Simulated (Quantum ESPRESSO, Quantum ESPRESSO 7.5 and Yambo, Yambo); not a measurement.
# How the form of the self-energy moves the gap of HfS2 (P-3m1)

Wanted: the gap of HfS2 (P-3m1) under several approximations, with cost.

Program: Quantum ESPRESSO 7.5 and Yambo 5.3.0. Level of theory: PBE and many-body steps on it, plane waves. Results are calculated unless marked as measured.

**Experimental background.**

- Gap 1.96 eV: fundamental indirect gap, quoted from earlier experiment; bulk crystal (quoted in “Stress-Tuned Optical Transitions in Layered 1T-MX2 (M= Hf, Zr, Sn; X= S, Se) Crystals”, 2022, arxiv:2210.12074).

## (1) Set-up

Symmetry: P-3m1, No. 164, trigonal system. Conventional cell: a = 3.640 Å, b = 3.640 Å, c = 6.056 Å, α = 90.00°, β = 90.00°, γ = 120.00°. Nearest to Hf lie 6 S at 2.54 Å. Nearest to S lie 3 Hf at 2.54 Å. Farther neighbours and most contacts between anions are not listed.

The cell and positions are those that the Materials Project relaxed with its own functionals (PBE, PBE+U or r2SCAN), kept fixed. Spin-orbit coupling is left out unless a step names it.

## (2) Empty states on the mesh, 6×6×4 mesh, 301 bands

This step: Quantum ESPRESSO 7.5; DFT, PBE, plane waves, norm-conserving pseudopotentials.

The sums over transitions need many empty states on a uniform mesh; this step solves for them.

pw.in reads:

```
&control
  calculation = 'nscf'
  prefix = 'x'
  outdir = 'o'
  pseudo_dir = 'pseudo'
/
&system
  ibrav = 0
  nat = 3
  ntyp = 2
  ecutwfc = 50.0
  nbnd = 301
  force_symmorphic = .true.
/
&electrons
  conv_thr = 1e-9
  electron_maxstep = 80
  diago_full_acc = .true.
  diago_thr_init = 5e-6
/
ATOMIC_SPECIES
  Hf 178.49 Hf.upf
  S 32.06 S.upf
CELL_PARAMETERS angstrom
  3.6396641800 0.0000000000 0.0000000000
  -1.8198320900 3.1520416411 0.0000000000
  0.0000000000 0.0000000000 6.0555624700
ATOMIC_POSITIONS crystal
  Hf 0.0000000000 0.0000000000 0.0000000000
  S 0.6666666667 0.3333333333 0.7639520500
  S 0.3333333333 0.6666666667 0.2360479500
K_POINTS automatic
  6 6 4 0 0 0
```

Run with:

```sh
$ OMP_NUM_THREADS=1 mpirun -n 4 pw.x -nk 4 -in pw.in > pw.out
```

Output:

```text
Program PWSCF v.7.5 starts

     This program is part of the open-source Quantum ESPRESSO suite
     for quantum simulation of materials; please cite
         "P. Giannozzi et al., J. Phys.:Condens. Matter 21 395502 (2009);
         "P. Giannozzi et al., J. Phys.:Condens. Matter 29 465901 (2017);
         "P. Giannozzi et al., J. Chem. Phys. 152 154105 (2020);
     in publications or presentations arising from this work. More details at

     Atomic positions and unit cell read from directory:
     o/x.save/

     Message from routine setup:
[...]
53.8029  53.9183  53.9183  54.6198  54.6198  54.8038  55.2648  56.1908
     [... 26 further rows ...]
   140.3787 140.3787 140.9288 140.9288 141.0479 141.0479 142.0399 142.3335
   142.3335 143.3650 144.3700 145.5479 145.5479

          k = 0.0000 0.1925 0.0000 (  2783 PWs)   bands (ev):

     [... further k-points ...]

     highest occupied, lowest unoccupied level (ev):     6.6814    7.9204

     XML data file, pseudopotentials, collected wavefunctions

=------------------------------------------------------------------------------=
   JOB DONE.
=------------------------------------------------------------------------------=
```

It took 63 s on 4 MPI ranks of Arm Neoverse V2, shared host; peak memory 0.52 GiB.

This step gave:

```yaml
gap: 1.239 eV
k_of_the_valence_top: 0, 0, 0
k_of_the_conduction_bottom: 0, -0.5, -0.5
least_direct_gap: 1.999 eV
k_points_computed: 24
lowest_point_of_the_top_converged_band_above_the_valence_top: 138.2360 eV
```

On this mesh the gap is 1.239 eV.

The density comes from a self-consistent run that is not shown.

## (3) Conversion and set-up

This step: Yambo 5.3.0; conversion and set-up on PBE, plane waves, norm-conserving pseudopotentials.

The states are converted to the many-body program's format and the q mesh is built.

Run with:

```sh
$ (cd o/x.save; p2y > p2y.log; mv SAVE ../..); yambo > setup.log
```

Output:

```text
 Yambo, version 5.3.0

 [02] CORE Variables Setup
 =========================

  [02.01] Unit cells
  ==================

  Cell kind             :  HCP
  Atoms in the cell     :  Hf  S
  number of Hf atoms    :  1
  number of S  atoms    :  2

  List of atomic masses
  Mass of Hf    :  178.4900
  Mass of S     :  32.06000

  List of atomic coordinates    : [cc]
  Hf1       :  0.000000  0.000000  0.000000  order 1
  S1       :  3.438984  1.985498  8.742174  order 2
  S2       : -0.34390E-09   3.9710       2.7012      order 3

[...]
Q [ 1]         [rlu]:  0.000000  0.000000  0.000000
 Q [ 2]         [rlu]:  0.000000  0.000000  0.250000
 Q [ 3]         [rlu]:  0.000000  0.000000 -0.500000
[...]
Q [ 8]         [rlu]: -0.47318E-17  0.33333      0.25000
 Q [ 9]         [rlu]: -0.47318E-17  0.33333     -0.50000
 Q [10]         [rlu]:  0.70977E-17 -0.50000       0.0000
     [... 12 further rows ...]
 Q [23]         [rlu]: -0.47318E-17  0.33333     -0.25000
 Q [24]         [rlu]: -0.166667  0.500000 -0.250000

  [03.01] X indexes
  =================

   [03.01.01] Sigma indexes
   ========================

 [06] Game Over & Game summary
```

## (4) G0W0, Godby-Needs plasmon pole

Now the one-shot GW correction: screening in the RPA, then the self-energy of the levels asked for.

This step: G0W0 on PBE, plane waves, norm-conserving pseudopotentials.

gw2.in reads:

```
HF_and_locXC
gw0
dyson
ppa
em1d
rim_cut
RandQpts= 1000000
RandGvec= 1 RL
EXXRLvcs= 50 Ry
VXCRLvcs= 200 Ry
Chimod= "HARTREE"
% BndsRnXp
 1 | 130 |
%
NGsBlkXp= 10 Ry
% LongDrXp
 1 | 1 | 1 |
%
% GbndRnge
 1 | 130 |
%
DysSolver= "n"
ExtendOut
PPAPntXp= 27.21138 eV
% QPkrange
 1 | 1 | 11 | 14 |
 12 | 12 | 11 | 14 |
 4 | 4 | 11 | 14 |
%
```

Run with:

```sh
$ OMP_NUM_THREADS=1 mpirun -n 4 yambo -F gw2.in -J gw2 -C gw2 > gw2.log
```

Output:

```text
 Yambo, version 5.3.0

 [02] CORE Variables Setup
 =========================

  [... cell, symmetries and grids as in the set-up ...]

  [02.05] Energies & Occupations
  ==============================

  [X] === General ===
  [X] Electronic Temperature                        :  0.000000  0.000000 [eV K]
  [X] Bosonic    Temperature                        :  0.000000  0.000000 [eV K]
  [X] Finite Temperature mode                       : no
  [X] El. density                                   :  0.34546E+24 [cm-3]
  [X] Fermi Level                                   :  6.681396 [eV]

  [X] === Gaps and Widths ===
  [X] Conduction Band Min                           :  1.239024 [eV]
  [X] Valence Band Max                              :  0.000000 [eV]
  [X] Filled Bands                                  :  12
  [X] Empty Bands                                   :   13  301
  [X] Direct Gap                                    :  1.999209 [eV]
  [X] Direct Gap localized at k                     :   4
  [X] Indirect Gap                                  :  1.239024 [eV]
  [X] Indirect Gap between kpts                     :   1  12
  [X] Last valence band width                       :  1.771871 [eV]
  [X] 1st conduction band width                     :  1.603841 [eV]

 [03] Transferred momenta grid and indexing
 ==========================================

 IBZ Q-points                                      :  24
 BZ  Q-points                                      :  144

 K/Q-points units:
 rlu = crystal or reduced units; cc = cartesian coordinates; iku = interal k-units

 Q [ 1]         [rlu]:  0.000000  0.000000  0.000000
 Q [ 2]         [rlu]:  0.000000  0.000000  0.250000
 Q [ 3]         [rlu]:  0.000000  0.000000 -0.500000
 Q [ 4]         [rlu]: -0.23659E-17  0.16667       0.0000
 Q [ 5]         [rlu]: -0.23659E-17  0.16667      0.25000
 Q [ 6]         [rlu]: -0.23659E-17  0.16667     -0.50000
 Q [ 7]         [rlu]: -0.47318E-17  0.33333       0.0000
 Q [ 8]         [rlu]: -0.47318E-17  0.33333      0.25000
 Q [ 9]         [rlu]: -0.47318E-17  0.33333     -0.50000
 Q [10]         [rlu]:  0.70977E-17 -0.50000       0.0000
     [... 12 further rows ...]
 Q [23]         [rlu]: -0.47318E-17  0.33333     -0.25000
 Q [24]         [rlu]: -0.166667  0.500000 -0.250000

 [04] Coloumb potential Random Integration (RIM)
 ===============================================

  [04.01] RIM initialization
  ==========================

  * Diagonal components only detected *

  8 x (sBL volume)        :  0.029394 [a.u.]
  sBZ random points       :  1000000
  Points outside the sBZ  :   7980387
  RL volume               :  0.529097 [a.u.]
  Integrated volume       :  0.530397 [a.u.]

  [04.02] RIM integrals
  =====================

  Gamma point sphere radius             :  0.055981 [a.u.]
  Points outside the sphere             :   800098
  [Int_sBZ(q=0) 1/q^2]*(Vol_sBZ)^(-1/3) =:  7.691902
                                 should be <:  7.795600

  Summary of Coulomb integrals for non-metallic bands |Q|[au] RIM/Bare

  Q [1] 0.100000E-4 0.986698 * Q [2] 0.137267 0.984519
  Q [4] 0.175808 1.089087 * Q [22] 0.223048 1.047053
  Q [5] 0.223048 1.047826 * Q [3] 0.274534 1.004025
  Q [13] 0.304508 1.031884 * Q [6] 0.326002 1.012738
  Q [14] 0.334017 1.024492 * Q [7] 0.351615 1.024284
  Q [23] 0.377459 1.019596 * Q [8] 0.377459 1.019893
[...]
Q [18] 0.540118 1.009632 * Q [11] 0.544993 1.011497
  Q [12] 0.594596 1.008929 * Q [19] 0.609016 1.009669
  Q [20] 0.624293 1.009117 * Q [21] 0.668034 1.007523

 [WARNING] [Xp] User bands 1-130 break level degeneracy

 [05] Dipoles
 ============

  [05.01] Setup: observables and procedures
  =========================================

  [WARNING] [x,Vnl] slows the Dipoles computation. To neglect it rename the ns.kb_pp file

 [06] Dynamic Dielectric Matrix (PPA)
 ====================================

 [WR./gw2//ndb.pp]---------------------------------------------------------------
  Brillouin Zone Q/K grids (IBZ/BZ)                :   24  144   24  144
  RL vectors                                       :   3683 [WF]
  Coulomb cutoff potential                         : none
  Electronic Temperature                           :  0.000000 [K]
  Bosonic    Temperature                           :  0.000000 [K]
  PPA    diel. fun.  energies                      : Perdew, Burke & Ernzerhof(X)+Perdew, Burke & Ernzerhof(C)
  wavefunctions                                    : Perdew, Burke & Ernzerhof(X)+Perdew, Burke & Ernzerhof(C)
  Global Gauge                                     : length
  X matrix size                                    :  251
  X band range                                     :    1  130
  X e/h energy range                               : -1.000000 -1.000000 [eV]
  X Time ordering                                  : R
  X Hxc Kernel                                     : HARTREE
  X Drude frequency                                :  0.000000  0.000000
  X poles                                          :  100.0000 [o/o]
  RL vectors in the sum                            :   3683
  [r,Vnl] included                                 : yes
  Field direction                                  :  0.577350E-5  0.577350E-5  0.577350E-5
  BZ energy Double Grid                            : no
  BZ energy DbGd points                            : 0
  BZ Q point size factor                           : -1.000000
  X Optical Averaged directions                    : none

 [07] Local Exchange-Correlation + Non-Local Fock
 ================================================

 [VXC] Plane waves :  22371
 [EXS] Plane waves :  2815

 QP @ state[ 1 ] K range:  1  1
 QP @ state[ 1 ] b range:  11  14
 QP @ state[ 2 ] K range:   4   4
 QP @ state[ 2 ] b range:  11  14
 QP @ state[ 3 ] K range:  12  12
 QP @ state[ 3 ] b range:  11  14

 [xc] Functional : Perdew, Burke & Ernzerhof(X)+Perdew, Burke & Ernzerhof(C)
 [xc] LIBXC used to calculate xc functional
  PP Number of Atomic Species                      :  2
  NLCC RL compoments                               :  22371
  PP Number of Atomic Species                      :  2
  NLCC RL compoments                               :  22371

 [xc] E_xc :  -10.53339 [Ha]
      E_xc :  -21.06678 [Ry]

  Local XC kind (lXC) : Perdew, Burke & Ernzerhof(X)+Perdew, Burke & Ernzerhof(C)
  Non-Local XC kind (nlXC) : Hartree-Fock

  Corrections @ K [1] :  [eV]
 <11|nlXC|11> = -16.03781  0.29651E-18 <11|lXC|11> = -13.66136 -0.37763E-15
 <12|nlXC|12> = -16.03778  0.61287E-17 <12|lXC|12> = -13.66136  0.20035E-21
 <13|nlXC|13> = -7.977599  0.20384E-19 <13|lXC|13> = -13.36044 -0.37763E-15
 <14|nlXC|14> = -7.977878  0.14282E-17 <14|lXC|14> = -13.36044  0.69597E-21

  Corrections @ K [4] :  [eV]
 <11|nlXC|11> = -15.69731 -0.13020E-16 <11|lXC|11> = -13.37955  0.18882E-15
 <12|nlXC|12> = -15.95559  0.42192E-17 <12|lXC|12> = -13.40658  0.22117E-21
[...]
Corrections @ K [12] :  [eV]
[...]
<12|nlXC|12> = -16.03250  0.26928E-17 <12|lXC|12> = -13.10518  0.37763E-15
 <13|nlXC|13> = -7.825391 -0.19987E-18 <13|lXC|13> = -12.31000  0.18882E-15
 <14|nlXC|14> = -7.973593  0.29950E-18 <14|lXC|14> = -14.60574  0.94407E-16

 [08] Dyson equation: Newton solver
 ==================================

  [08.01] G0W0 (W PPA)
  ====================

  [  GW  ] Bands range     :    1  130
  [GW/PPA] G damping       :  0.100000 [eV]

  QP @ state[ 1 ] K range:  1  1
  QP @ state[ 1 ] b range:  11  14
  QP @ state[ 2 ] K range:   4   4
  QP @ state[ 2 ] b range:  11  14
  QP @ state[ 3 ] K range:  12  12
  QP @ state[ 3 ] b range:  11  14

   Sc/G bands                                       :    1  130
   Sc/G damping                                     :  0.100000 ev
   Sc bands terminator                              : no
   Sx RL components                                 :  2815

   QP @ state[ 1 ] K range                          :  1  1
   QP @ state[ 1 ] b range                          :  11  14
   QP @ state[ 2 ] K range                          :   4   4
   QP @ state[ 2 ] b range                          :  11  14
   QP @ state[ 3 ] K range                          :  12  12
   QP @ state[ 3 ] b range                          :  11  14
   GF energies kind                                 : Perdew, Burke & Ernzerhof(X)+Perdew, Burke & Ernzerhof(C)
   GF WF`s kind                                     : Perdew, Burke & Ernzerhof(X)+Perdew, Burke & Ernzerhof(C)
   Xs energies kind                                 : Perdew, Burke & Ernzerhof(X)+Perdew, Burke & Ernzerhof(C)
   Xs WF`s kind                                     : Perdew, Burke & Ernzerhof(X)+Perdew, Burke & Ernzerhof(C)

 [11] Game Over & Game summary
```

Numbers from this step:

```
G0W0 gap on the points computed              : 2.389 eV
starting gap on the mesh                     : 1.239 eV
k of the valence top                         : 0, 0, 0
k of the conduction bottom                   : 0, -0.5, -0.5
least direct G0W0 gap on the computed points : 3.290 eV
Z at the valence top                         : 0.7814
Z at the conduction bottom                   : 0.8005
```

The gap on the mesh goes from 1.24 eV to 2.39 eV, a correction of +1.15 eV.

(Continued in part 2 of 2.)

[Paths, hosts, dates, memory and timing lines, banners, echoed tables and standing remarks are left out of the program output.]

[Logs are printed without paths, hosts, clocks, repeated set-up lines and the standing remarks that a program may print on its own settings, such as how far it seeks lower states.]

[Runs of the session that timed out or met a known fault of the program may be left out.]

[Hosts, paths, dates, database ids (printed as entryN), source tags and the programs' standing remarks are cut or masked in the printed files.]
